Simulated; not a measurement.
# MgF2 (P4_2/mnm): Se_F, q = +1

One charge state (+1) of a substitutional impurity in MgF2 (P4_2/mnm), run in a cell of 72 host atoms with 1 F taken out and 1 Se put in.

Program: an electronic-structure code. Level of theory: plane-wave PAW DFT, PBEsol; relaxation and single points of a defect supercell at fixed charge in a uniform background. Results are calculated unless marked as measured.

## Step 1: The structure

The cell holds 72 atoms: 24 Mg, 47 F and 1 Se. Its edges and angles: a = 9.279 Å, b = 9.279 Å, c = 9.191 Å, α = 90.0°, β = 90.0°, γ = 90.0°. It derives from MgF2 (space group P4_2/mnm). Nearest the centre at fractional (0.402, 0.598, 0.500): Se28 at 0.00 Å, Mg25 at 1.99 Å, Mg62 at 2.00 Å, Mg68 at 2.00 Å, F48 at 2.58 Å, F29 at 2.82 Å, F15 at 2.82 Å, F35 at 2.82 Å. The cell carries charge +1.

Coordinates:

```xyz
72
Lattice="9.2787 0.0000 0.0000 0.0000 9.2787 0.0000 0.0000 0.0000 9.1909" Properties=species:S:1:pos:R:3 pbc="T T T"
Mg    2.3197    2.3197    1.5318
Mg    0.0000    0.0000    0.0000
F     3.2315    3.2315    0.0000
F     3.7276    0.9118    1.5318
F     1.4079    1.4079    0.0000
F     0.9118    3.7276    1.5318
Mg    2.3197    2.3197    4.5955
Mg    0.0000    0.0000    3.0636
F     3.2315    3.2315    3.0636
F     3.7276    0.9118    4.5955
F     1.4079    1.4079    3.0636
F     0.9118    3.7276    4.5955
Mg    2.3197    2.3197    7.6591
Mg    0.0000    0.0000    6.1273
F     3.2315    3.2315    6.1273
F     3.7276    0.9118    7.6591
F     1.4079    1.4079    6.1273
F     0.9118    3.7276    7.6591
Mg    2.3197    6.9591    1.5318
Mg    0.0000    4.6394    0.0000
F     3.2315    7.8709    0.0000
F     3.7276    5.5512    1.5318
F     1.4079    6.0472    0.0000
F     0.9118    8.3669    1.5318
Mg    2.3197    6.9591    4.5955
Mg    0.0000    4.6394    3.0636
F     3.2315    7.8709    3.0636
Se    3.7276    5.5512    4.5955
F     1.4079    6.0472    3.0636
F     0.9118    8.3669    4.5955
Mg    2.3197    6.9591    7.6591
Mg    0.0000    4.6394    6.1273
F     3.2315    7.8709    6.1273
F     3.7276    5.5512    7.6591
F     1.4079    6.0472    6.1273
F     0.9118    8.3669    7.6591
Mg    6.9591    2.3197    1.5318
Mg    4.6394    0.0000    0.0000
F     7.8709    3.2315    0.0000
F     8.3669    0.9118    1.5318
F     6.0472    1.4079    0.0000
F     5.5512    3.7276    1.5318
Mg    6.9591    2.3197    4.5955
Mg    4.6394    0.0000    3.0636
F     7.8709    3.2315    3.0636
F     8.3669    0.9118    4.5955
F     6.0472    1.4079    3.0636
F     5.5512    3.7276    4.5955
Mg    6.9591    2.3197    7.6591
Mg    4.6394    0.0000    6.1273
F     7.8709    3.2315    6.1273
F     8.3669    0.9118    7.6591
F     6.0472    1.4079    6.1273
F     5.5512    3.7276    7.6591
Mg    6.9591    6.9591    1.5318
Mg    4.6394    4.6394    0.0000
F     7.8709    7.8709    0.0000
F     8.3669    5.5512    1.5318
F     6.0472    6.0472    0.0000
F     5.5512    8.3669    1.5318
Mg    6.9591    6.9591    4.5955
Mg    4.6394    4.6394    3.0636
F     7.8709    7.8709    3.0636
F     8.3669    5.5512    4.5955
F     6.0472    6.0472    3.0636
F     5.5512    8.3669    4.5955
Mg    6.9591    6.9591    7.6591
Mg    4.6394    4.6394    6.1273
F     7.8709    7.8709    6.1273
F     8.3669    5.5512    7.6591
F     6.0472    6.0472    6.1273
F     5.5512    8.3669    7.6591
```

The host's dielectric constants go in as inputs: (2.03, 2.03, 2.06) for the electrons alone, (5.73, 5.73, 4.84) with the ions, from a response run on this crystal (DFPT, PBEsol) at that run's own cell.

The cell's shortest repeat is 9.2 Å.

The run is spin-polarised, with the moment locked to 2 μB.

## Step 2: Relaxing the atoms, PBEsol

Random displacements of about 0.05 Å break the site symmetry at the start, so that the relaxation can reach a distorted minimum if there is one. Forces are taken at one point at (¼, ¼, ¼). The cell holds 1 electron fewer than the neutral one, with a uniform background that keeps it neutral on the whole. The moment is locked at 2 μB to get this spin state; other moments, where tried, are runs of their own.

Contents of qp1_M2.relax/input.yaml:

```yaml
crystal:
  lattice:
    - [4.63936861, 0.0, 0.0]
    - [0.0, 4.63936861, 0.0]
    - [0.0, 0.0, 3.06364118]
  atoms:
    - { symbol: Mg, position: [0.5, 0.5, 0.5] }
    - { symbol: Mg, position: [0.0, 0.0, 0.0] }
    - { symbol: F, position: [0.69653738, 0.69653738, 0.0] }
    - { symbol: F, position: [0.80346262, 0.19653738, 0.5] }
    - { symbol: F, position: [0.30346262, 0.30346262, 0.0] }
    - { symbol: F, position: [0.19653738, 0.80346262, 0.5] }
  supercell: [2, 2, 3]
  defects: [{ substitution: { at: 27, symbol: Se } }]
total_charge: 1
basis:
  ecutwfc: 420
  xc_grid: 2
hamiltonian:
  xc: pbesol
  pseudopotentials: { kind: paw, paw: { folder: soft_1 }, xc_functional: pbe }
kpoints:
  mp_grid: { grid: [1, 1, 1], shift: [0.25, 0.25, 0.25] }
magnetization:
  spin_polarized: true
  initial_magnetization: 2
  spin_locking: { lock_magnetization: hard }
scf:
  occupations: { method: fixed }
  max_iter: 60
output:
  forces: true
  charged_corrections: { epsilon: [2.03, 2.03, 2.06], static_epsilon: [5.73, 5.73, 4.84] }
relax:
  f_tol: 0.02
  max_steps: 80
  random_displacement: { amplitude: 0.05, seed: 7168 }
checkpoint:
  write: "../qp1_M2.relax.run"
  compress: false
  write_wavefunctions: true
  write_every: 100000
```

Run with:

```console
dft run input.yaml --threads 4 --pin off --max-ram 15073MiB --backend cpu --events-out ev --progress --plain --runs-dir out
```

Numbers of over 12 decimals in the logs are rounded to 6 here.

What it wrote:

```text
[... repeated set-up lines and file paths are left out, and long positions are rounded to six places ...]
Engine: dft, aarch64-unknown-linux-gnu
Pseudopotentials: kind: paw
Pseudopotential: Mg, paw, valence charge 10, recommended cutoff 420 eV (normal), soft_1/Mg.paw
Pseudopotential: F, paw, valence charge 7, recommended cutoff 420 eV (normal), soft_1/F.paw
Pseudopotential: Se, paw, valence charge 16, recommended cutoff 420 eV (normal), soft_1/Se.paw
Functional definition: PBEsol
  exchange = pbesol_x
  correlation = pbesol_c
Crystal: 72 atoms, lattice volume = 791.292 Å³
Basis set: ecut = 420 eV, 15483 PW (Γ), exchange–correlation on 128×128×128 points (8 copies of the dense FFT grid, shifted against one another)
Bands: 365, of which v1, the nominal top of the filled ones, is band 292 counted from 1 (291 counted from 0)
Symmetry: 1 space group operations
k-points: 1
Non-local potential: Mg, projectors of the file, l = 0: 3, l = 1: 2, l = 2: 1
Non-local potential: F, projectors of the file, l = 0: 2, l = 1: 2, l = 2: 1
Non-local potential: Se, projectors of the file, l = 0: 2, l = 1: 2, l = 2: 3, l = 3: 1
PAW form: soft (Blöchl's): semilocal exchange-correlation on the pseudo side does not see the compensation charge
PAW frozen core: Mg, regenerated for the run's functional, and the local potential with it (the file was generated under x = pbe(κ = 0.804, μ = 0.219515), c = pbe(β = 0.066725))
PAW frozen core: F, regenerated for the run's functional, and the local potential with it (the file was generated under x = pbe(κ = 0.804, μ = 0.219515), c = pbe(β = 0.066725))
PAW frozen core: Se, regenerated for the run's functional, and the local potential with it (the file was generated under x = pbe(κ = 0.804, μ = 0.219515), c = pbe(β = 0.066725))
PAW one-centre angular grid: Mg, 110 points (default); XC on 64 Gauss nodes
PAW one-centre angular grid: F, 110 points (default); XC on 64 Gauss nodes
PAW one-centre angular grid: Se, 590 points (default); XC on 64 Gauss nodes
Initial density: superposition of atomic densities (chi_scale 0.1, normalization cell, long waves kept (reshape's long-wave potential 0.80 eV rms))
Starting moments: Σ|m| = 2 μB on 72 of 72 sites
Initial wavefunctions: pseudopotential atomic-orbital guess
Functional: x = pbesol(κ = 0.804, μ = 0.123457), c = pbesol(β = 0.046)
SCF iter   1: F=—  HF=-89089.158302 eV  |F-HF|=—  |Δ(HF+E_count)|=         —  Δρ=6.82e-2 (↑6.05e-2 ↓6.82e-2)  dr2=1.27e2  dr2_m=7.36e-1  M=2.000 μB ∫|m|=2.101 μB  β_m=0.30  ethr=3.10e-3  ⟨swp⟩=6.0  Hψ=2196  notcnv=0  defer=138
preconditioner: auto → Resta (q_TF=auto, 2.594 Å⁻¹)  ε∞=3.1  [insulator: Δε(μ)=0.096 eV  Ē_g=17.815 eV  n_scr=250 (ndim 8)  ℏωp=25.8 eV  f_vac=0.004  ε∞_Penn≈3.1]
spin=Collinear: Resta preconditioning applied to the charge; magnetization (m = ρ↑ − ρ↓) channel mixes plain (no charge-response kernel on spin).
SCF iter   2: F=—  HF=-89061.181307 eV  |F-HF|=—  |Δ(HF+E_count)|=    2.80e1  Δρ=4.11e-2 (↑3.47e-2 ↓4.11e-2)  dr2=5.19e1  dr2_m=4.35e-1  M=2.000 μB ∫|m|=2.101 μB  β_m=0.48  ethr=3.10e-3  ⟨swp⟩=2.5  Hψ=1329  notcnv=0  defer=140
SCF iter   3: F=—  HF=-89051.879158 eV  |F-HF|=—  |Δ(HF+E_count)|=    9.30e0  Δρ=2.86e-2 (↑1.68e-2 ↓2.86e-2)  dr2=1.26e1  dr2_m=8.34e-1  M=2.000 μB ∫|m|=2.302 μB  β_m=0.47  ethr=3.10e-3  ⟨swp⟩=3.0  Hψ=1323  notcnv=0  defer=141
SCF iter   4: F=—  HF=-89049.528077 eV  |F-HF|=—  |Δ(HF+E_count)|=    2.35e0  Δρ=1.41e-2 (↑7.88e-3 ↓1.41e-2)  dr2=3.57e0  dr2_m=3.46e-1  M=2.000 μB ∫|m|=2.245 μB  β_m=0.73  ethr=2.16e-3  ⟨swp⟩=2.0  Hψ=1201  notcnv=0  defer=140
SCF iter   5: F=—  HF=-89048.872865 eV  |F-HF|=—  |Δ(HF+E_count)|=   6.55e-1  Δρ=1.19e-2 (↑3.27e-3 ↓1.19e-2)  dr2=1.29e0  dr2_m=2.27e-1  M=2.000 μB ∫|m|=2.121 μB  β_m=0.68  ethr=6.12e-4  ⟨swp⟩=3.0  Hψ=1079  notcnv=0  defer=142
SCF iter   6: F=—  HF=-89048.854856 eV  |F-HF|=—  |Δ(HF+E_count)|=   1.80e-2  Δρ=6.71e-3 (↑2.25e-3 ↓6.71e-3)  dr2=4.45e-1  dr2_m=5.54e-2  M=2.000 μB ∫|m|=2.109 μB  β_m=0.58  ethr=2.20e-4  ⟨swp⟩=2.0  Hψ=987  notcnv=0  defer=140
SCF iter   7: F=—  HF=-89048.787289 eV  |F-HF|=—  |Δ(HF+E_count)|=   6.76e-2  Δρ=4.16e-3 (↑8.99e-4 ↓4.16e-3)  dr2=1.38e-1  dr2_m=3.05e-2  M=2.000 μB ∫|m|=2.100 μB  β_m=0.57  ethr=7.62e-5  ⟨swp⟩=2.5  Hψ=982  notcnv=0  defer=142
SCF iter   8: F=—  HF=-89048.791796 eV  |F-HF|=—  |Δ(HF+E_count)|=   4.51e-3  Δρ=5.38e-3 (↑5.80e-4 ↓5.38e-3)  dr2=2.29e-1  dr2_m=5.02e-2  M=2.000 μB ∫|m|=2.102 μB  β_m=0.43  ethr=2.37e-5  ⟨swp⟩=2.5  Hψ=744  notcnv=0  defer=142
SCF iter   9: F=—  HF=-89048.785803 eV  |F-HF|=—  |Δ(HF+E_count)|=   5.99e-3  Δρ=3.59e-3 (↑3.98e-4 ↓3.59e-3)  dr2=1.02e-1  dr2_m=2.31e-2  M=2.000 μB ∫|m|=2.101 μB  β_m=0.71  ethr=2.37e-5  ⟨swp⟩=2.5  Hψ=744  notcnv=0  defer=142
SCF iter  10: F=—  HF=-89048.816253 eV  |F-HF|=—  |Δ(HF+E_count)|=   3.05e-2  Δρ=1.13e-2 (↑4.13e-4 ↓1.13e-2)  dr2=9.54e-1  dr2_m=2.32e-1  M=2.000 μB ∫|m|=2.107 μB  β_m=0.50  ethr=1.74e-5  ⟨swp⟩=3.0  Hψ=1158  notcnv=0  defer=142  recentre
SCF iter  11: F=—  HF=-89048.795467 eV  |F-HF|=—  |Δ(HF+E_count)|=   2.08e-2  Δρ=9.37e-3 (↑1.01e-4 ↓9.37e-3)  dr2=6.54e-1  dr2_m=1.58e-1  M=2.000 μB ∫|m|=2.104 μB  β_m=0.38  ethr=1.74e-5  ⟨swp⟩=2.0  Hψ=1104  notcnv=0  defer=142
SCF iter  12: F=-89048.583175 eV  HF=-89048.788077 eV  |F-HF|=2.05e-1  |Δ(HF+E_count)|=   7.39e-3  Δρ=7.74e-3 (↑1.67e-4 ↓7.74e-3)  dr2=4.48e-1  dr2_m=1.07e-1  M=2.000 μB ∫|m|=2.099 μB  β_m=0.21  ethr=1.74e-5  ⟨swp⟩=2.5  Hψ=744  notcnv=0  defer=142
SCF iter  13: F=-89048.719342 eV  HF=-89048.794788 eV  |F-HF|=7.54e-2  |Δ(HF+E_count)|=   6.71e-3  Δρ=4.70e-3 (↑2.73e-4 ↓4.70e-3)  dr2=1.68e-1  dr2_m=4.00e-2  M=2.000 μB ∫|m|=2.101 μB  β_m=0.17  ethr=1.74e-5  ⟨swp⟩=2.5  Hψ=745  notcnv=0  defer=142
SCF iter  14: F=-89048.718305 eV  HF=-89048.799477 eV  |F-HF|=8.12e-2  |Δ(HF+E_count)|=   4.69e-3  Δρ=4.96e-3 (↑1.23e-4 ↓4.96e-3)  dr2=1.83e-1  dr2_m=4.44e-2  M=2.000 μB ∫|m|=2.100 μB  β_m=0.18  ethr=1.74e-5  ⟨swp⟩=2.5  Hψ=838  notcnv=0  defer=142
SCF iter  15: F=-89048.743433 eV  HF=-89048.792328 eV  |F-HF|=4.89e-2  |Δ(HF+E_count)|=   7.15e-3  Δρ=3.82e-3 (↑7.28e-5 ↓3.82e-3)  dr2=1.10e-1  dr2_m=2.65e-2  M=2.000 μB ∫|m|=2.100 μB  β_m=0.42  ethr=1.74e-5  ⟨swp⟩=2.5  Hψ=744  notcnv=0  defer=142
SCF iter  16: F=-89048.769231 eV  HF=-89048.787880 eV  |F-HF|=1.86e-2  |Δ(HF+E_count)|=   4.45e-3  Δρ=2.50e-3 (↑4.45e-5 ↓2.50e-3)  dr2=4.70e-2  dr2_m=1.13e-2  M=2.000 μB ∫|m|=2.095 μB  β_m=0.71  ethr=1.74e-5  ⟨swp⟩=2.0  Hψ=837  notcnv=0  defer=142
[...]
relax step   9: F+E_penalty+E_count = -89054.43049311 eV  Δ(F+E_penalty+E_count) = -1.569e-3 eV  max|allowed force component| = 2.343e-2 eV/Å  Δτ_max = 0.0562 Å  (7 SCF iters, dr2 threshold 7.80e-7 eV, accepted)
relax step  10: F+E_penalty+E_count = -89054.43230670 eV  Δ(F+E_penalty+E_count) = -1.814e-3 eV  max|allowed force component| = 1.426e-2 eV/Å  Δτ_max = 0.0823 Å  (9 SCF iters, accepted)
relax step  11: F+E_penalty+E_count = -89054.43218585 eV  Δ(F+E_penalty+E_count) = +1.208e-4 eV  max|allowed force component| = 2.612e-2 eV/Å  Δτ_max = 0.0608 Å  (8 SCF iters, rejected (line search))
SCF iter   1: F=—  HF=-89054.434121 eV  |F-HF|=—  |Δ(HF+E_count)|=         —  Δρ=1.31e-3 (↑7.90e-4 ↓1.31e-3)  dr2=1.97e-2  dr2_m=1.64e-3  M=2.000 μB ∫|m|=2.091 μB  β_m=0.30  ethr=3.12e-5  ⟨swp⟩=5.0  Hψ=1549  notcnv=0  defer=142
SCF iter   2: F=—  HF=-89054.431040 eV  |F-HF|=—  |Δ(HF+E_count)|=   3.08e-3  Δρ=8.57e-4 (↑4.87e-4 ↓8.57e-4)  dr2=7.10e-3  dr2_m=9.00e-4  M=2.000 μB ∫|m|=2.091 μB  β_m=0.53  ethr=3.38e-6  ⟨swp⟩=2.5  Hψ=1323  notcnv=0  defer=142
SCF iter   3: F=—  HF=-89054.430427 eV  |F-HF|=—  |Δ(HF+E_count)|=   6.13e-4  Δρ=1.27e-4 (↑1.27e-4 ↓1.20e-4)  dr2=9.06e-5  dr2_m=7.44e-5  M=2.000 μB ∫|m|=2.090 μB  β_m=0.76  ethr=1.22e-6  ⟨swp⟩=3.0  Hψ=1137  notcnv=0  defer=142
SCF iter   4: F=—  HF=-89054.432572 eV  |F-HF|=—  |Δ(HF+E_count)|=   2.15e-3  Δρ=8.24e-5 (↑8.24e-5 ↓8.00e-5)  dr2=1.01e-4  dr2_m=3.41e-6  M=2.000 μB ∫|m|=2.090 μB  β_m=0.67  ethr=1.55e-8  ⟨swp⟩=3.0  Hψ=1136  notcnv=0  defer=138
SCF iter   5: F=—  HF=-89054.432556 eV  |F-HF|=—  |Δ(HF+E_count)|=   1.68e-5  Δρ=1.06e-5 (↑1.06e-5 ↓9.19e-6)  dr2=1.26e-6  dr2_m=8.62e-8  M=2.000 μB ∫|m|=2.090 μB  β_m=0.76  ethr=1.55e-8  ⟨swp⟩=2.0  Hψ=1049  notcnv=0  defer=139
SCF iter   6: F=—  HF=-89054.432555 eV  |F-HF|=—  |Δ(HF+E_count)|=   9.95e-8  Δρ=2.63e-6 (↑2.63e-6 ↓2.36e-6)  dr2=1.18e-7  dr2_m=1.09e-8  M=2.000 μB ∫|m|=2.090 μB  β_m=0.82  ethr=2.16e-10  ⟨swp⟩=2.0  Hψ=1130  notcnv=0  defer=138
iter 7 did not close the SCF: its close was put off for a magnetic moment that had not settled (scf_convergence_deferred on its scf_iter line)
SCF iter   7: F=-89054.432555 eV  HF=-89054.432556 eV  |F-HF|=3.07e-8  |Δ(HF+E_count)|=   8.53e-8  Δρ=1.75e-6 (↑1.70e-6 ↓1.75e-6)  dr2=5.15e-8  dr2_m=1.67e-9  M=2.000 μB ∫|m|=2.090 μB  β_m=0.74  ethr=1.71e-11  ⟨swp⟩=4.0  Hψ=2190  notcnv=0
SCF iter   8: F=-89054.432556 eV  HF=-89054.432556 eV  |F-HF|=5.82e-11  |Δ(HF+E_count)|=   4.00e-9  Δρ=5.11e-7 (↑5.07e-7 ↓5.11e-7)  dr2=4.28e-9  dr2_m=3.25e-10  M=2.000 μB ∫|m|=2.090 μB  ethr=8.82e-12  ⟨swp⟩=2.0  Hψ=1933  notcnv=0
SCF 12 converged in 8 iterations: F = -89054.432556 eV  dr2 = 4.28e-9
relax step  12: F+E_penalty+E_count = -89054.43255552 eV  Δ(F+E_penalty+E_count) = -2.488e-4 eV  max|allowed force component| = 6.303e-3 eV/Å  Δτ_max = 0.0268 Å  (8 SCF iters, accepted)
NSCF: frozen V_eff on 1 k-points
the band table was solved once a step of the walk had ended and its energy, with any forces and stress, was formed, with the checks that follow a solve (2930 applications of the Hamiltonian). They found nothing against the state; [...]
SCF converged after 8 iterations
Stability checked in part: among states of this total moment the steps that led to this state did not find it unstable. No probe was made; neither looks for a lower state of another moment (fixed_total_moment; see scf.lower_state_search)
Magnetization: 2.0000 μB (293.0000 up, 291.0000 down)
Absolute magnetization: 2.0651 μB (∫|ρ↑−ρ↓|, with the PAW one-centre terms)
Spin contamination: 0.0027 ħ² per cell (⟨S²⟩ above its minimum at these occupations)
Per-site moments (μB) at R_I (Å): [(0.000219031, 0.819608), (7.1982889634122036e-6, 0.814996), (0.000500462, 0.815419), [... 69 left out ...]
Free energy (F): -89054.432556 eV
Harris-Foulkes:  -89054.432556 eV  (|F-HF|=5.82e-11)
Internal energy: -89054.432556 eV  (E = F + TS)
E sigma→0 (E₀):  -89054.432556 eV
Fermi energy:    4.160427 (↑ 3.830009, ↓ 4.160427) eV
--- Per-component energies (eV) ---
  E_band       = -10121.342890
  E_kinetic    = 11160.021702
  E_local      = -67794.179443  (includes V_loc(G=0)·N_el)
  E_nonlocal   = 8446.618078
  E_hartree    = 24120.012222
  E_xc         = -4311.463112
  E_vxc        = -5550.122314  (∫ρ·V_xc dr)
  E_paw        = -18360.032135  (= ΣΔE_a)
  E_vpaw       = -4623.733821  (= ΣTr[D̂ρ^β])
  E_aug_tail   = 0.028968  (compensation charges beyond the density's cutoff)
  E_ewald      = -42319.854788
  E_core_change = 4.415953  (= ΣΔE_core)
  E_smearing   = -0.000000  (= −TS)
  E_closure    = 0.000000  (closes the sum)
  E_deformation_potential = 13.125170  (in the stress; not in F)
  Σ components = -89054.432556   (vs F -89054.432556, Δ=0.00e0)
--- Forces (eV/Å), atoms counted from 1 ---
  atom   1  Mg     0.00174583    -0.00037902     0.00044527
  atom   2  Mg    -0.00020410     0.00084451    -0.00071847
  [... 12 atoms left out ...]
  atom  15  F      0.00064232     0.00031596    -0.00204532
  [... 9 atoms left out ...]
  atom  25  Mg     0.00126727    -0.00448920     0.00097890
  [... 2 atoms left out ...]
  atom  28  Se     0.00095753     0.00026678     0.00262474
  atom  29  F     -0.00197905    -0.00061856     0.00026007
  [... 3 atoms left out ...]
  atom  33  F      0.00076132     0.00056861    -0.00239928
  [... 1 atom left out ...]
  atom  35  F     -0.00041267    -0.00042077    -0.00121560
  [... 12 atoms left out ...]
  atom  48  F     -0.00287832     0.00271262     0.00030780
  [... 13 atoms left out ...]
  atom  62  Mg     0.00330353     0.00046612    -0.00203661
  [... 5 atoms left out ...]
  atom  68  Mg     0.00139295     0.00011069     0.00270378
  [... 2 atoms left out ...]
  atom  71  F     -0.00012224    -0.00075408     0.00011349
  [... 1 atom left out ...]
  max |Σ_I F_I| component: 4.86e-5 eV/Å
--- Charged-cell corrections in eV (Makov–Payne, q = +1.000 e, ε = [5.730, 5.730, 4.840]) ---
  F (periodic)     = -89054.432556  (uncorrected; the corrections below are reported, never added to it)
  E_corr1          = +0.406973  (monopole, q²α_M/2ε̄L, of the cell on which ε is isotropic)
  F Makov-Payne    = -89054.025583  (F + E_corr1; no measured alignment; for a localised charge, not one spread in a band: unchecked)
  no potential alignment in this run, which stands beside a crystal: run the host's input off dft write-host-input, and read the two finished runs by dft place-levels (neither reads a slab, a wire or a sheet, whose cell leaves a vacuum)
--- Band table (eV) ---
  k-point 0 ↑: bands = ["-68.3398", "-68.3380", "-68.0759", "-68.0424", [... 357 left out ...] "18.0315", "18.0915", "18.1280", "18.1835"]
  k-point 0 ↓: bands = ["-68.3368", "-68.3350", "-68.0775", "-68.0427", [... 357 left out ...] "18.0523", "18.1185", "18.1486", "18.2069"]
--- Relaxed structure (12 steps of the walk, 11 accepted, 0 SCFs on fresh bases) ---
  F+E_penalty+E_count = -89054.43255552 eV   max|allowed force component| = 6.303e-3 eV/Å
  atoms:
    - { symbol: Mg, position: [0.249862, 0.249576, 0.165269] }
    - { symbol: Mg, position: [0.004206, -0.003853, 7.537595312114673e-5] }
    [... 12 atoms left out ...]
    - { symbol: F, position: [0.360781, 0.339953, 0.667515] }
    [... 9 atoms left out ...]
    - { symbol: Mg, position: [0.214473, 0.790894, 0.500213] }
    [... 2 atoms left out ...]
    - { symbol: Se, position: [0.366681, 0.587472, 0.499797] }
    - { symbol: F, position: [0.133573, 0.669088, 0.331597] }
    [... 3 atoms left out ...]
    - { symbol: F, position: [0.340617, 0.855022, 0.664663] }
    [... 1 atom left out ...]
    - { symbol: F, position: [0.133529, 0.669084, 0.668648] }
    [... 12 atoms left out ...]
    - { symbol: F, position: [0.613014, 0.395469, 0.500161] }
    [... 13 atoms left out ...]
    - { symbol: Mg, position: [0.533845, 0.470707, 0.317717] }
    [... 5 atoms left out ...]
    - { symbol: Mg, position: [0.533714, 0.470845, 0.682492] }
    [... 2 atoms left out ...]
    - { symbol: F, position: [0.653868, 0.645119, 0.666153] }
    [... 1 atom left out ...]
```

It took 7.1 min on 4 threads of Arm Neoverse V1, shared host; peak memory 3.2 GiB; 28 min of CPU time.

Relaxation path:

```tsv
step	energy less that of the first step (eV)	largest force component (eV/Å)
1	0.0000	6.8371
2	-3.4785	3.1621
3	-5.0252	1.2549
4	-5.5394	0.3707
5	-5.6309	0.1026
6	-5.6401	0.0221
7	-5.6410	0.0101
8	-5.6412	0.0611
9	-5.6428	0.0234
10	-5.6446	0.0143
11	-5.6445	0.0261
12	-5.6449	0.0063
```

Relaxation step 11 was tried and not accepted.

The atoms that moved most (Å, from the sites as typed, ahead of the random displacement):

```tsv
atom	dx	dy	dz	length
Mg25	-0.329	0.381	0.001	0.504
Mg62	0.314	-0.270	-0.144	0.439
Mg68	0.313	-0.269	0.145	0.437
Se28	-0.325	-0.098	-0.003	0.339
F30	-0.174	0.253	0.000	0.307
F35	-0.169	0.163	0.017	0.235
F29	-0.168	0.163	-0.017	0.235
F42	0.103	-0.064	-0.186	0.222
```

The largest force component ends at 0.0063 eV/Å, within the tolerance of 0.02 eV/Å. The energy fell by 5.64 eV, counted from the randomly displaced start.

Neighbours of Se28 at the end:

```tsv
atom	distance (Å)
Mg25	2.357
Mg62	2.526
Mg68	2.528
F29	2.764
F9	2.765
F15	2.767
F35	2.768
F48	2.898
F12	2.912
F27	2.915
F33	2.918
```

(Continued in part 2 of 2.)

[Logs are printed without paths, hosts, clocks, repeated set-up lines and the standing remarks that a program may print on its own settings, such as how far it seeks lower states.]

[Hosts, paths, dates, database ids (printed as entryN), source tags and the programs' standing remarks are cut or masked in the printed files.]

[A defect's name tells the site on which it was built; relaxed atoms can leave that site.]

[For some hosts the program warned that the k-mesh of the response run may be too coarse for force constants and the static dielectric constant; such warnings are not shown here.]
